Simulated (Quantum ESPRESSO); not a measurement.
# BaMn2P2: parallel and opposed starts, part 2 of 3

A self-consistent run ends on one state, which hangs on the start. Several orders of BaMn2P2 are started in Quantum ESPRESSO and their energies compared.

Quantum ESPRESSO 7.5; PBEsol; plane waves with GBRV 1.5 PBEsol potentials, no spin-orbit coupling.

So far, largest spin moment in the atom's sphere (μB): step 2 (run 1 (ferro ++)) 2.48.

### 3. Run 2 (antiferro +−)

pw.in

```
&CONTROL
  calculation = 'scf'
  prefix = 'pwscf'
  outdir = './tmp'
  pseudo_dir = './pseudo'
  disk_io = 'nowf'
/
&SYSTEM
  ibrav = 0
  celldm(1) = 8
  nat = 5
  ntyp = 4
  ecutwfc = 40
  ecutrho = 280
  nbnd = 34
  occupations = 'smearing'
  smearing = 'fd'
  degauss = 0.00367493
  nspin = 2
  starting_magnetization(1) = 0
  starting_magnetization(2) = 0.2333
  starting_magnetization(3) = -0.2333
  starting_magnetization(4) = 0
/
&ELECTRONS
  conv_thr = 1d-08
  electron_maxstep = 150
  mixing_beta = 0.3
/
ATOMIC_SPECIES
Ba    137.3270 ba_pbesol_v1.uspp.F.UPF
Mn1    54.9380 mn_pbesol_v1.5.uspp.F.UPF
Mn2    54.9380 mn_pbesol_v1.5.uspp.F.UPF
P      30.9738 p_pbesol_v1.5.uspp.F.UPF
CELL_PARAMETERS alat
  -0.4768015228196    0.4768015228196    1.5426070571086
   0.4768015228196   -0.4768015228196    1.5426070571086
   0.4768015228196    0.4768015228196   -1.5426070571086
ATOMIC_POSITIONS crystal
Ba      0.0000000000    0.0000000000    0.0000000000
Mn1     0.7500000000    0.2500000000    0.5000000000
Mn2     0.2500000000    0.7500000000    0.5000000000
P       0.3570000000    0.3570000000    0.0000000000
P       0.6430000000    0.6430000000    0.0000000000
K_POINTS automatic
10 10 10 0 0 0
```

On the command line:

```console
$ OMP_NUM_THREADS=1 mpirun -n 4 pw.x -nk 4 -in pw.in > pw.out
```

The program printed:

```text
[banner, memory and clock lines left out]
Program PWSCF v.7.5 starts

     Message from routine setup:
     using ibrav=0 with symmetry is DISCOURAGED, use correct ibrav instead

     bravais-lattice index     =            0
     lattice parameter (alat)  =       8.0000  a.u.
     unit-cell volume          =     718.2250 (a.u.)^3
     number of atoms/cell      =            5
     number of atomic types    =            4
     number of electrons       =        50.00
     number of Kohn-Sham states=           34
     kinetic-energy cutoff     =      40.0000  Ry
     charge density cutoff     =     280.0000  Ry
     scf convergence threshold =      1.0E-08
     mixing beta               =       0.3000
     number of iterations used =            8  plain     mixing
     Exchange-correlation= SLA  PW   PSX  PSC
                           (   1   4  10   8   0   0   0)

     celldm(1)=   8.000000  celldm(2)=   0.000000  celldm(3)=   0.000000
     celldm(4)=   0.000000  celldm(5)=   0.000000  celldm(6)=   0.000000

     crystal axes: (cart. coord. in units of alat)
               a(1) = (  -0.476802   0.476802   1.542607 )
               a(2) = (   0.476802  -0.476802   1.542607 )
               a(3) = (   0.476802   0.476802  -1.542607 )

     reciprocal axes: (cart. coord. in units 2 pi/alat)
               b(1) = (  0.000000  1.048654  0.324127 )
               b(2) = (  1.048654  0.000000  0.324127 )
               b(3) = (  1.048654  1.048654  0.000000 )

     PseudoPot. # 1 for Ba read from file:
     ba_pbesol_v1.uspp.F.UPF
     Pseudo is Ultrasoft + core correction, Zval = 10.0

     PseudoPot. # 2 for Mn read from file:
     mn_pbesol_v1.5.uspp.F.UPF
     Pseudo is Ultrasoft + core correction, Zval = 15.0

     PseudoPot. # 3 for Mn read from file:
     mn_pbesol_v1.5.uspp.F.UPF
     Pseudo is Ultrasoft + core correction, Zval = 15.0

     PseudoPot. # 4 for P  read from file:
     p_pbesol_v1.5.uspp.F.UPF
     Pseudo is Ultrasoft + core correction, Zval =  5.0

     atomic species   valence    mass     pseudopotential
     Ba               10.00   137.32700     Ba( 1.00)
     Mn1              15.00    54.93800     Mn( 1.00)
     Mn2              15.00    54.93800     Mn( 1.00)
     P                 5.00    30.97380     P ( 1.00)

     Starting magnetic structure
     atomic species   magnetization
     Ba              0.000
     Mn1             0.233
     Mn2            -0.233
     P               0.000

      8 Sym. Ops. (no inversion) found

   Cartesian axes

     site n.     atom                  positions (alat units)
         1        Ba     tau(   1) = (   0.0000000   0.0000000   0.0000000  )
         2        Mn1    tau(   2) = (   0.0000000   0.4768015   0.7713035  )
         3        Mn2    tau(   3) = (   0.4768015   0.0000000   0.7713035  )
         4        P      tau(   4) = (  -0.0000000   0.0000000   1.1014214  )
         5        P      tau(   5) = (  -0.0000000  -0.0000000   1.9837927  )

     number of k points=   102  Fermi-Dirac smearing, width (Ry)=  0.0037

     Number of k-points >= 100: set verbosity='high' to print them.

     Dense  grid:    56809 G-vectors     FFT dimensions: (  72,  72,  72)

     Smooth grid:    24581 G-vectors     FFT dimensions: (  60,  60,  60)

     Check: negative core charge=   -0.000025
     Generating pointlists ...
     new r_m :   0.3324 (alat units)  2.6592 (a.u.) for type    1
     new r_m :   0.2392 (alat units)  1.9138 (a.u.) for type    2
     new r_m :   0.2392 (alat units)  1.9138 (a.u.) for type    3
     new r_m :   0.2392 (alat units)  1.9138 (a.u.) for type    4

     Initial potential from superposition of free atoms

     starting charge      48.9857, renormalised to      50.0000

     negative rho (up, down):  4.910E-02 4.910E-02
     Starting wfcs are   47 randomized atomic wfcs

     Self-consistent Calculation

     iteration #  1     ecut=    40.00 Ry     beta= 0.30
     Davidson diagonalization with overlap
     ethr =  1.00E-02,  avg # of iterations =  2.4

     negative rho (up, down):  4.727E-02 4.727E-02

     total energy              =    -523.13745749 Ry
     estimated scf accuracy    <       1.59770091 Ry

     total magnetization       =    -0.00 Bohr mag/cell
     absolute magnetization    =     6.70 Bohr mag/cell

     iteration #  2     ecut=    40.00 Ry     beta= 0.30
     Davidson diagonalization with overlap
     ethr =  3.20E-03,  avg # of iterations =  2.5

     negative rho (up, down):  4.685E-02 4.685E-02

     total energy              =    -523.24314333 Ry
     estimated scf accuracy    <       2.27853829 Ry

     total magnetization       =    -0.00 Bohr mag/cell
     absolute magnetization    =     5.78 Bohr mag/cell

     [... further iterations left out ...]

     iteration # 14     ecut=    40.00 Ry     beta= 0.30
     Davidson diagonalization with overlap
     ethr =  3.02E-10,  avg # of iterations =  2.8

     negative rho (up, down):  4.406E-02 4.406E-02

     total energy              =    -523.55269158 Ry
     estimated scf accuracy    <       0.00000008 Ry

     total magnetization       =     0.00 Bohr mag/cell
     absolute magnetization    =     7.48 Bohr mag/cell

     iteration # 15     ecut=    40.00 Ry     beta= 0.30
     Davidson diagonalization with overlap
     ethr =  1.65E-10,  avg # of iterations =  2.2

     negative rho (up, down):  4.406E-02 4.406E-02

     Magnetic moment per site  (integrated on atomic sphere of radius R)
     atom   1 (R=0.332)  charge=  7.8836  magn=  0.0000
     atom   2 (R=0.239)  charge= 13.1020  magn=  3.2802
     atom   3 (R=0.239)  charge= 13.1020  magn= -3.2802
     atom   4 (R=0.239)  charge=  3.0738  magn=  0.0000
     atom   5 (R=0.239)  charge=  3.0738  magn=  0.0000

     End of self-consistent calculation

     Number of k-points >= 100: set verbosity='high' to print the bands.

     the Fermi energy is    10.2832 ev

!    total energy              =    -523.55269161 Ry
     estimated scf accuracy    <          2.9E-09 Ry
     smearing contrib. (-TS)   =      -0.00022825 Ry
     internal energy E=F+TS    =    -523.55246335 Ry

     The total energy is F=E-TS. E is the sum of the following terms:
     one-electron contribution =    -369.27308089 Ry
     hartree contribution      =     202.92786200 Ry
     xc contribution           =     -92.11239018 Ry
     ewald contribution        =    -265.09485429 Ry

     total magnetization       =    -0.00 Bohr mag/cell
     absolute magnetization    =     7.48 Bohr mag/cell

     convergence has been achieved in  15 iterations
```

Wall time 4.9 min (4 MPI ranks of Arm Neoverse V2, shared host); peak memory 1.1 GiB; 20 min of CPU time.

Spin moment in the atom's sphere by atom:

```
atom  spin moment in the atom's sphere (μB)
 Ba1                                   0.00
 Mn2                                   3.28
 Mn3                                  -3.28
  P4                                   0.00
  P5                                   0.00
```

Read from the output:

```yaml
smearing_term_ts: 0.003106 eV
magnetization: 0 μB
absolute_magnetization: 7.477 μB
final_state: antiferromagnetic
```

Spin density in the ac plane of the conventional cell at fractional y = 0.000, with atoms of Ba and Mn and P within 0.2 Å of it.

Ten even steps from '_' (-4.4 e/Å³) to '@' (4.3 e/Å³), each cell a mean:
```
++++++++++++++++++++++++++++
++++++++++++++++++++++++++++
++++++++++++++++++++++++++++
++++++++++++++++++++++++++++
++++++++++++++++++++++++++++
++++++++++**@@@@##++++++++++
++++++++++**%%%%##++++++++++
++++++++++++++++++++++++++++
++++++++++++++++++++++++++++
++++++++++++++++++++++++++++
++++++++++++++++++++++++++++
++++++++++++++++++++++++++++
++++++++++++++++++++++++++++
++++++++++++++++++++++++++++
++++++++++++++++++++++++++++
++++++++++++====++++++++++++
++++++++============++++++++
++++++====--____..======++++
++++++====--::..--======++++
++++++++==============++++++
++++++++++++++++++++++++++++
++++++++++++++++++++++++++++
++++++++++++++++++++++++++++
++++++++++++++++++++++++++++
```
Columns run along a (4.0 Å), rows up along c (13.1 Å), edges of the conventional cell, whose origin can differ from the input's. Atoms in or near the plane, at fractional coordinates: Ba at (0.00, 0.00), Mn at (0.50, 0.75), Mn at (0.50, 0.25), P at (0.00, 0.36), P at (0.00, 0.64).

Valence density in the ac plane of the conventional cell at fractional y = 0.000, with atoms of Ba and Mn and P within 0.2 Å of it. It is the smooth field of the valence electrons, not physical close to the nuclei.

Ten steps, logarithmic in the rise over the least value, from '0' (-1 e/Å³) to '9' (15 e/Å³), each cell a mean:
```
45554333334554
55443333333445
33333333333333
33333333333333
33334466543333
33345899964333
44445799864444
44444445444444
54444333334444
44443333334444
44333333333344
33333333333333
33333333333333
44433333333444
44444333334444
54444333344444
44444566544444
44445899964444
33334799864333
33333445443333
33333333333333
44333333333334
55543333334455
04554333334553
```
Columns run along a (4.0 Å), rows up along c (13.1 Å), edges of the conventional cell, whose origin can differ from the input's. Atoms in or near the plane, at fractional coordinates: Ba at (0.00, 0.00), Mn at (0.50, 0.75), Mn at (0.50, 0.25), P at (0.00, 0.36), P at (0.00, 0.64).

### 4. Run 3, typed as no spin polarisation

pw.in

```
&CONTROL
  calculation = 'scf'
  prefix = 'pwscf'
  outdir = './tmp'
  pseudo_dir = './pseudo'
  disk_io = 'nowf'
/
&SYSTEM
  ibrav = 0
  celldm(1) = 8
  nat = 5
  ntyp = 3
  ecutwfc = 40
  ecutrho = 280
  nbnd = 34
  occupations = 'smearing'
  smearing = 'fd'
  degauss = 0.00367493
/
&ELECTRONS
  conv_thr = 1d-08
  electron_maxstep = 150
  mixing_beta = 0.3
/
ATOMIC_SPECIES
Ba    137.3270 ba_pbesol_v1.uspp.F.UPF
Mn     54.9380 mn_pbesol_v1.5.uspp.F.UPF
P      30.9738 p_pbesol_v1.5.uspp.F.UPF
CELL_PARAMETERS alat
  -0.4768015228196    0.4768015228196    1.5426070571086
   0.4768015228196   -0.4768015228196    1.5426070571086
   0.4768015228196    0.4768015228196   -1.5426070571086
ATOMIC_POSITIONS crystal
Ba      0.0000000000    0.0000000000    0.0000000000
Mn      0.7500000000    0.2500000000    0.5000000000
Mn      0.2500000000    0.7500000000    0.5000000000
P       0.3570000000    0.3570000000    0.0000000000
P       0.6430000000    0.6430000000    0.0000000000
K_POINTS automatic
10 10 10 0 0 0
```

The program printed:

```text
     [... lines left out ...]
Program PWSCF v.7.5 starts
     [... lines left out ...]
     number of atoms/cell      =            5
     [... lines left out ...]
     number of electrons       =        50.00
     number of Kohn-Sham states=           34
     kinetic-energy cutoff     =      40.0000  Ry
     charge density cutoff     =     280.0000  Ry
     scf convergence threshold =      1.0E-08
     [... lines left out ...]
     16 Sym. Ops., with inversion, found
     [... lines left out ...]
     number of k points=   102  Fermi-Dirac smearing, width (Ry)=  0.0037
     [... lines left out ...]
     iteration # 13     ecut=    40.00 Ry     beta= 0.30
     [... lines left out ...]
     the Fermi energy is     9.9139 ev
!    total energy              =    -523.44663022 Ry
     estimated scf accuracy    <          3.8E-09 Ry
     smearing contrib. (-TS)   =      -0.00538984 Ry
     [... lines left out ...]
     convergence has been achieved in  13 iterations
```

Elapsed: 2.4 min, on 4 MPI ranks; peak memory 0.71 GiB.

Numbers from this step:

* smearing term TS: 0.07333 eV
* final state: non-magnetic (no spin polarisation)

### 5. The states side by side

An order is kept where moments of 0.15 μB or more survive with the typed signs; meshes match where a doubled cell samples the same k points as the first cell.

Orders:

| start | final state | typed order kept | energy over the lowest (meV a seeded atom) | largest site moment (μB) | net moment (μB a cell of the first run) | mesh matched | CPU time (s) |
| --- | --- | --- | --- | --- | --- | --- | --- |
| ferro ++ | ferromagnetic | yes | 358.3 | 2.483 | 5.046 | yes | 1772 |
| antiferro +- | antiferromagnetic | yes | 0 | 3.28 | 0 | yes | 1173 |
| no spin polarisation | non-magnetic | - | 721.5 | 0 | 0 | yes | 565.5 |

### 6. The lowest state again, with its states saved

pw.in

```
&CONTROL
  calculation = 'scf'
  prefix = 'pwscf'
  outdir = './tmp'
  pseudo_dir = './pseudo'
  disk_io = 'low'
/
&SYSTEM
  ibrav = 0
  celldm(1) = 8
  nat = 5
  ntyp = 4
  ecutwfc = 40
  ecutrho = 280
  nbnd = 38
  occupations = 'smearing'
  smearing = 'fd'
  degauss = 0.00367493
  nspin = 2
  starting_magnetization(1) = 0
  starting_magnetization(2) = 0.2333
  starting_magnetization(3) = -0.2333
  starting_magnetization(4) = 0
/
&ELECTRONS
  conv_thr = 1d-08
  electron_maxstep = 150
  mixing_beta = 0.3
/
ATOMIC_SPECIES
Ba    137.3270 ba_pbesol_v1.uspp.F.UPF
Mn1    54.9380 mn_pbesol_v1.5.uspp.F.UPF
Mn2    54.9380 mn_pbesol_v1.5.uspp.F.UPF
P      30.9738 p_pbesol_v1.5.uspp.F.UPF
CELL_PARAMETERS alat
  -0.4768015228196    0.4768015228196    1.5426070571086
   0.4768015228196   -0.4768015228196    1.5426070571086
   0.4768015228196    0.4768015228196   -1.5426070571086
ATOMIC_POSITIONS crystal
Ba      0.0000000000    0.0000000000    0.0000000000
Mn1     0.7500000000    0.2500000000    0.5000000000
Mn2     0.2500000000    0.7500000000    0.5000000000
P       0.3570000000    0.3570000000    0.0000000000
P       0.6430000000    0.6430000000    0.0000000000
K_POINTS automatic
10 10 10 0 0 0
```

The program printed:

```text
     [... lines left out ...]
Program PWSCF v.7.5 starts
     [... lines left out ...]
     number of atoms/cell      =            5
     [... lines left out ...]
     number of electrons       =        50.00
     number of Kohn-Sham states=           38
     kinetic-energy cutoff     =      40.0000  Ry
     charge density cutoff     =     280.0000  Ry
     scf convergence threshold =      1.0E-08
     [... lines left out ...]
      8 Sym. Ops. (no inversion) found
     [... lines left out ...]
     number of k points=   102  Fermi-Dirac smearing, width (Ry)=  0.0037
     [... lines left out ...]
     iteration # 15     ecut=    40.00 Ry     beta= 0.30
     [... lines left out ...]
     Magnetic moment per site  (integrated on atomic sphere of radius R)
     atom   1 (R=0.332)  charge=  7.8836  magn= -0.0000
     atom   2 (R=0.239)  charge= 13.1020  magn=  3.2803
     atom   3 (R=0.239)  charge= 13.1020  magn= -3.2802
     atom   4 (R=0.239)  charge=  3.0738  magn= -0.0000
     atom   5 (R=0.239)  charge=  3.0738  magn= -0.0000
     [... lines left out ...]
     the Fermi energy is    10.2832 ev
!    total energy              =    -523.55269161 Ry
     estimated scf accuracy    <          7.2E-10 Ry
     smearing contrib. (-TS)   =      -0.00022823 Ry
     [... lines left out ...]
     total magnetization       =     0.00 Bohr mag/cell
     absolute magnetization    =     7.48 Bohr mag/cell
     convergence has been achieved in  15 iterations
```

The job ended after 5.3 min (4 MPI ranks; peak memory 1.2 GiB).

This step gave:

```
smearing term TS       : 0.003105 eV
magnetization          : 0 μB
absolute magnetization : 7.477 μB
final state            : antiferromagnetic
largest moment         : 3.280 μB
```

[end of part 2 of 3]

[Logs and program files are shortened in this print: banners, set-up blocks, solver, clock and traceback lines can be left out without a mark of their own.]

[Logs are printed without paths, hosts, clocks, repeated set-up lines and the standing remarks that a program may print on its own settings, such as how far it seeks lower states.]

[Hosts, paths, dates, database ids (printed as entryN), source tags and the programs' standing remarks are cut or masked in the printed files.]

[Where a cell is said to come from a database of computed structures, the database is the Materials Project.]
